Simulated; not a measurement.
# V_N (−1) in a 72-atom cell of AlN (P6_3mc), part 3 of 3

Wanted: the geometry of V_N at charge −1 in AlN (P6_3mc), and the states that it brings. We take a cell of 72 host atoms with 1 N taken out.

Plane-wave PAW DFT, r2SCAN; relaxation and single points of a defect supercell at fixed charge in a uniform background.

So far. Step 2 (Relaxing the atoms, r2SCAN): After 60 cycles the residual stands at 0.028, against 0.16 at cycle 31 and a least value of 0.028. The cap of 60 cycles in the input ended the loop.

## 4. Levels and charges at this geometry

Level of this step: plane-wave PAW DFT, r2SCAN; single point of a charged defect supercell on the structure relaxed with r2SCAN; PAW set soft_1.

The relaxed structure is kept and the sampling changed to a 2×2×2 shifted mesh. This run also reports how far each state near the gap is spread.

The sampling is now a 2×2×2 shifted mesh.

qm1.point/input.yaml reads:

```yaml
crystal:
  checkpoint: "../qm1.relax_smeared.run"
  host: checkpoint
total_charge: -1
basis:
  ecutwfc: 500
  xc_grid: 2
hamiltonian:
  xc: r2scan
  pseudopotentials: { kind: paw, paw: { folder: soft_1 } }
kpoints:
  mp_grid: { grid: [2, 2, 2], shift: [0.5, 0.5, 0.5] }
scf:
  occupations: { method: fermi_dirac, width: 0.01 }
  max_iter: 60
output:
  forces: true
  eigenvalues: true
  charged_corrections:
    epsilon: [4.49, 4.49, 4.72]
    static_epsilon: [8.15, 8.15, 9.65]
    defect_position: [0.555556, 0.444444, 0.440398]
  eigenstates: { localisation: true }
  populations: true
  band_densities: [{ bands: [v1, v1] }, { bands: [c1, c1] }]
  write_density: true
  write_potential: true
  volumetric_format: npy
checkpoint:
  read: "../qm1.relax_smeared.run"
  write: "../qm1.point.run"
  compress: false
  write_wavefunctions: false
  write_every: 100000
```

Command:

```console
$ dft run input.yaml --threads 4 --pin off --max-ram 7536MiB --backend cpu --events-out ev --progress --plain --runs-dir out
```

Numbers of over 12 decimals in the logs are rounded to 6 here.

Output:

```text
[...]
crystal.checkpoint: the structure is that of <dir>, a `relax` run, at its step 12: its result, under r2scan at a charge of -1 e; 71 atoms read, 0 with a starting moment; crystal.structure_sha256 for this input is
[...]
Crystal: 71 atoms, lattice volume = 748.907 Å³
Basis set: ecut = 500 eV, 18913 PW (Γ), exchange–correlation on 144×144×150 points (8 copies of the dense FFT grid, shifted against one another)
Bands: 213, of which v1, the nominal top of the filled ones, is band 142 counted from 1 (141 counted from 0)
Symmetry: 1 space group operations
[...]
k-points: 4 of 8 (time reversal used)
[...]
SCF iter   7: F=-33023.260992 eV  HF=-33023.260992 eV  |F-HF|=5.36e-9  |Δ(HF+E_count)|=   7.07e-8  Δρ=1.36e-6  dr2=1.52e-8  dr2_τ=1.65e-9  ethr=3.52e-11  ⟨swp⟩=12.5  Hψ=4934  notcnv=0
SCF 1 converged in 7 iterations: F = -33023.260992 eV  dr2 = 1.52e-8
[...]
SCF converged after 7 iterations
Free energy (F): -33023.260992 eV
[...]
Internal energy: -33023.260992 eV  (E = F + TS)
E sigma→0 (E₀):  -33023.260992 eV
Fermi energy:    10.983009 eV
[...]
--- Forces (eV/Å), atoms counted from 1 ---
  atom   1  Al     0.05158607    -0.00254327    -0.09850610
  atom   2  Al    -0.12357807     0.03936541     0.00620556
  [... 23 atoms left out ...]
  atom  26  Al     0.08915743     0.02576733     0.04500405
  atom  27  N      0.03144150    -0.03124800     0.03769012
  atom  28  N     -0.07097863    -0.02225709    -0.02535489
  [... 4 atoms left out ...]
  atom  33  Al     0.05836322    -0.12416832    -0.11377623
  atom  34  Al    -0.03106387     0.09774646     0.12094511
  atom  35  N     -0.04474944     0.02620995     0.02423664
  atom  36  Al    -0.00338272    -0.00080344    -0.09409317
  [... 5 atoms left out ...]
  atom  42  N      0.07248823    -0.00571753     0.00379684
  [... 14 atoms left out ...]
  atom  57  Al    -0.00353993    -0.09695434     0.04489601
  [... 5 atoms left out ...]
  atom  63  N     -0.00086328     0.04024657     0.01535064
  [... 8 atoms left out ...]
  max |Σ_I F_I| component: 5.37e-3 eV/Å
[...]
F Makov-Payne    = n/a  (the rows are of the electrons' constant alone; dft place-levels tells what screens the charge)
[...]
--- Band table (eV) ---
[...]
[... further k-points left out ...]
--- Löwdin populations: 71 sites ---
  site symbol       q [e]
     0     Al      1.8751
     1     Al      1.8841
  [... 23 atoms left out ...]
    25     Al      2.2437
    26      N      6.0424
    27      N      6.0491
  [... 4 atoms left out ...]
    32     Al      2.2720
    33     Al      2.2396
    34      N      6.0542
    35     Al      1.9179
  [... 5 atoms left out ...]
    41      N      6.0436
  [... 14 atoms left out ...]
    56     Al      2.2215
  [... 5 atoms left out ...]
    62      N      6.0447
  [... 8 atoms left out ...]
  spilling = 0.008668 (of n_electrons = 284.000000)
--- Band densities, each state counted as filled ---
  window                                       electrons  max residual (eV)  cut levels
  bands: [v1, v1]                               2.000000             2.2e-9           0
  bands: [c1, c1]                               2.000000             2.5e-4           0
```

Wall time 1.7 min (4 threads of Intel Xeon Platinum 8259CL at 2.50GHz (Skylake/Cascade Lake), shared host); peak memory 3.9 GiB.

Under r2SCAN at a 2×2×2 shifted mesh the largest force component on this structure is 0.12 eV/Å, so it isn't at rest in these settings.

States next to the filling edge at the first k-point, on the run's own zero (eigenstates.tsv). The participation number counts the atoms that a state is spread over, of 71; bands count from 0.

| spin | band | energy (eV) | occupation | participation | largest share on | share |
| --- | --- | --- | --- | --- | --- | --- |
| both | 136 | 6.389 | 2.00 | 43.9 | N38 | 0.04 |
| both | 137 | 6.442 | 2.00 | 37.3 | N32 | 0.05 |
| both | 138 | 6.473 | 2.00 | 35.7 | N39 | 0.06 |
| both | 139 | 6.574 | 2.00 | 42.0 | N27 | 0.04 |
| both | 140 | 7.122 | 2.00 | 14.3 | Al34 | 0.13 |
| both | 141 | 10.288 | 2.00 | 10.8 | Al26 | 0.16 |
| both | 142 | 11.515 | 0.00 | 14.7 | Al57 | 0.13 |
| both | 143 | 11.670 | 0.00 | 13.6 | Al57 | 0.14 |
| both | 144 | 12.589 | 0.00 | 48.1 | Al26 | 0.05 |
| both | 145 | 12.791 | 0.00 | 65.7 | Al25 | 0.03 |
| both | 146 | 12.934 | 0.00 | 62.0 | Al6 | 0.03 |

Under r2SCAN at the first k-point of a 2×2×2 shifted mesh, the highest filled state is spread over 11 of 71 atoms, and the lowest empty one, 1.23 eV above it, is spread over 15 of 71 atoms.

Löwdin populations of the atoms near the centre, and their excess over far atoms of the same element, which can also hold differences between inequivalent host sites (the log counts sites from 0):

| atom | distance from the centre (Å) | electrons | excess |
| --- | --- | --- | --- |
| Al57 | 1.76 | 2.222 | 0.347 |
| Al34 | 1.79 | 2.240 | 0.365 |
| Al26 | 1.85 | 2.244 | 0.369 |
| Al33 | 1.86 | 2.272 | 0.398 |
| N63 | 2.95 | 6.045 | -0.029 |
| N28 | 3.01 | 6.049 | -0.025 |
| Al36 | 3.02 | 1.918 | 0.043 |
| N27 | 3.03 | 6.042 | -0.031 |

Smooth density of the highest filled band in the ac plane at fractional y = 0.444, through the centre, with atoms of Al and N within 0.45 Å of it.

Ten steps, logarithmic in the rise over the least value, from '0' (0.00 Å⁻³) to '9' (0.13 Å⁻³), each cell a mean:
```
00000121000000000000014420
00000221000000000000012210
00001210000000000000000210
00000000000000000000000111
00000000000000000000000000
00000000001110000000000000
00000000123210100000000000
00000000122124431000000000
00000000013566653100000000
10000000257888764100000001
22100010468999863100000012
33221343369999741121122134
43344587358987424654156465
33456687336663367886258664
22345344113323689987435422
11233101001025799987412200
00111000000024678875310000
00000000000012345542100000
00000000001111221111100000
00000011100111112232000000
00000011110000111210011000
00000001110000000001111000
00000000010000000001110000
00000110000000000000001110
```
Columns run along a (9.3 Å), rows up along c (10.0 Å). Atoms in or near the plane, at fractional coordinates: Al at (0.22, 0.25), N at (0.22, 0.44), Al at (0.22, 0.75), N at (0.22, 0.94), Al at (0.58, 0.25), Al at (0.55, 0.74), N at (0.56, 0.94), Al at (0.89, 0.25), N at (0.89, 0.44), Al at (0.88, 0.74), N at (0.89, 0.93).

Smooth density of the lowest empty band in the ac plane at fractional y = 0.444, through the centre, with atoms of Al and N within 0.45 Å of it.

Ten steps, logarithmic in the rise over the least value, from '_' (0.000 Å⁻³) to '@' (0.072 Å⁻³), each cell a mean:
```
________::==++--..__________....__________..::....__
________..::==--..__________....__________::====::__
________..::::..__________________________..--==::__
______........__....__________________......__....__
________..____..::..________________..::::::..______
______________..::..____________......::--::..______
____________________________..____::::::::::________
________..__________..__::==++==::..----....________
________..______........==******++--::::..__________
..........______..::::--++####%%####**==--..______..
------::..______..--==++**##%%%%@@@@%%##++..______::
========::::==--::==++******##%%@@@@@@%%++::==--..--
++++++++++++%%**--++##%%##++==##%%@@@@%%==++%%##++++
++++++++++**@@##--**%%@@%%##==++##%%%%##--**@@%%**++
======--::==**==--**%%@@@@%%##**##%%%%##====**++--==
----::..__..::..--**##%%@@@@%%##%%%%##**==::::....::
::....________..--==**##%%%%##**######**++--..____::
..______________..::--==++++==--++**++==--::______..
__________________..::::::::....::----....__________
____________........::::::::........__..........____
__________....::::................__....::::......__
____________..::::::..________________............__
......________........__________________..______....
..........::::..________________________________....
```
Columns run along a (9.3 Å), rows up along c (10.0 Å). Atoms in or near the plane, at fractional coordinates: Al at (0.22, 0.25), N at (0.22, 0.44), Al at (0.22, 0.75), N at (0.22, 0.94), Al at (0.58, 0.25), Al at (0.55, 0.74), N at (0.56, 0.94), Al at (0.89, 0.25), N at (0.89, 0.44), Al at (0.88, 0.74), N at (0.89, 0.93).

Electrostatic potential energy in the ac plane at fractional y = 0.444, through the centre, with atoms of Al and N within 0.45 Å of it. With pseudopotentials it is smooth inside the atoms' cores, unlike the true potential.

Ten even steps from '_' (-31 eV) to '@' (12 eV), each cell a mean:
```
######%%==____==%%##**####--__..**%%####%%##..__::##
%%%%%%%%--____--%%%%%%%%##..____++%%%%%%%%**______##
@@@@@@@@##----##@@@@@@@@@@++::--%%@@@@@@@@%%==::==%%
@@@@@@@@##****%%@@@@@@@@%%%%####%%@@@@@@@@%%######@@
@@@@@@##++####**##@@@@%%##********%%@@@@%%********##
%%@@%%****@@@@****@@@@%%**##@@%%++##@@@@##++@@@@##**
%%@@@@##**%%%%**##@@@@%%**##@@%%++%%@@@@##++%%@@##**
@@@@@@%%**++++**%%@@@@@@##****++##%%@@@@%%**++****##
@@@@@@@@%%%%%%%%@@@@@@@@@@%%##%%@@@@@@@@@@%%%%##%%@@
@@@@@@@@@@@@@@@@@@%%%%%%@@@@@@@@@@@@@@@@@@@@@@@@@@@@
%%##%%%%@@@@@@@@%%****##%%@@@@@@@@%%%%%%@@@@@@@@@@@@
##**##%%%%####%%##++++**##@@@@@@%%##**##%%@@%%##%%%%
%%####%%==____++##**++**%%@@@@@@@@##****%%**..__::##
@@%%%%%%::____==%%%%##%%@@@@@@@@@@%%%%%%%%**____..##
@@@@@@@@##----##@@@@@@@@@@@@@@@@@@@@@@@@@@%%==::++@@
@@@@@@@@%%****##%%@@@@@@%%%%####%%@@@@@@@@%%##**##%%
%%@@@@%%****##**##@@@@@@##++**##**##@@@@%%****##****
%%@@@@##**@@@@##**%%@@@@##**@@@@##**%%@@%%++%%@@%%++
%%@@@@##**%%%%****%%@@@@##**##%%**##@@@@%%++##@@##**
@@@@@@%%**++++**%%@@@@@@%%##******%%@@@@@@##**++**##
@@@@@@@@%%%%%%%%@@@@@@@@@@@@%%%%@@@@@@@@@@@@%%%%%%@@
@@@@@@@@@@@@@@@@@@@@@@@@@@@@@@@@@@@@@@@@@@@@@@@@@@@@
%%##%%%%@@@@@@@@%%%%##%%@@@@@@@@@@%%%%%%%%@@@@@@@@@@
##****%%%%****%%%%##**##%%%%####@@%%##**%%@@%%##%%%%
```
Columns run along a (9.3 Å; values clipped at the 3rd and 97th percentile), rows up along c (10.0 Å). Atoms in or near the plane, at fractional coordinates: Al at (0.22, 0.25), N at (0.22, 0.44), Al at (0.22, 0.75), N at (0.22, 0.94), Al at (0.58, 0.25), Al at (0.55, 0.74), N at (0.56, 0.94), Al at (0.89, 0.25), N at (0.89, 0.44), Al at (0.88, 0.74), N at (0.89, 0.93).

From the caveats of place-levels on the r2SCAN run of this state at a 2×2×2 shifted mesh, each cut to its opening words:

- charge −1: it parts from the run at its places by a charge that spreads by about 1.4 Å along one vector (1.4 Å or more is wide), by its potential at epsilon [4.49, 4.49, [...]
- charge −1: its displacements don't fall off away from the defect: farther atoms stand 0.03 Å off the host's places

## 5. Results

- charge: −1
- total moment: none, the run has no spin polarisation
- energy over the lowest state of this charge, uncorrected: 0.14 eV
- energy gained in the first finished relaxation of this state as set up: 3.08 eV, from the randomly displaced start
- largest displacement from the ideal sites: 0.22 Å
- atoms nearest to the centre: Al 1.76, Al 1.79, Al 1.85, Al 1.86, N 2.95, N 3.01, Al 3.02, N 3.03, N 3.04, N 3.04 Å
- correction by place-levels, image charge and alignment (r2SCAN): 0.33 eV
- highest filled state at the first k-point: spread over 11 of 71 atoms
- lowest empty state at the first k-point: 1.23 eV above it, spread over 15 of 71 atoms

In words: At charge −1 the cell relaxes by 3.08 eV from its start (a figure that depends in part on that start) in its first finished relaxation; after the last one (r2SCAN) atoms stand up to 0.22 Å from the ideal sites; at the first k-point the highest filled state is spread over 11 of 71 atoms and the lowest empty one lies 1.23 eV above it. place-levels (r2SCAN) holds charge −1 at 2 μB (lowest) and 0 μB (0.14 eV over the lowest), and puts (0/−1) at 4.19 eV above the valence top, with a gap of 4.88 eV. Another run of this charge, with another spin or start, lies 0.14 eV lower under r2SCAN at a 2×2×2 shifted mesh, a margin that sampling or further relaxation can turn. The energy fell by 3.082 eV from the randomly displaced start; against the sites as typed, Al34 ends farthest off, by 0.22 Å, once the mean shift is taken out. Fixed occupations did not converge here, and a width of 0.01 eV did. What this leaves open: r2SCAN makes the gap too small and tends to spread out bound carriers; force components of up to 0.12 eV/Å remain in a run at the final settings.

[Logs are printed without paths, hosts, clocks, repeated set-up lines and the standing remarks that a program may print on its own settings, such as how far it seeks lower states.]

[Hosts, paths, dates, database ids (printed as entryN), source tags and the programs' standing remarks are cut or masked in the printed files.]

[A defect's name tells the site on which it was built; relaxed atoms can leave that site.]

[For some hosts the program warned that the k-mesh of the response run may be too coarse for force constants and the static dielectric constant; such warnings are not shown here.]
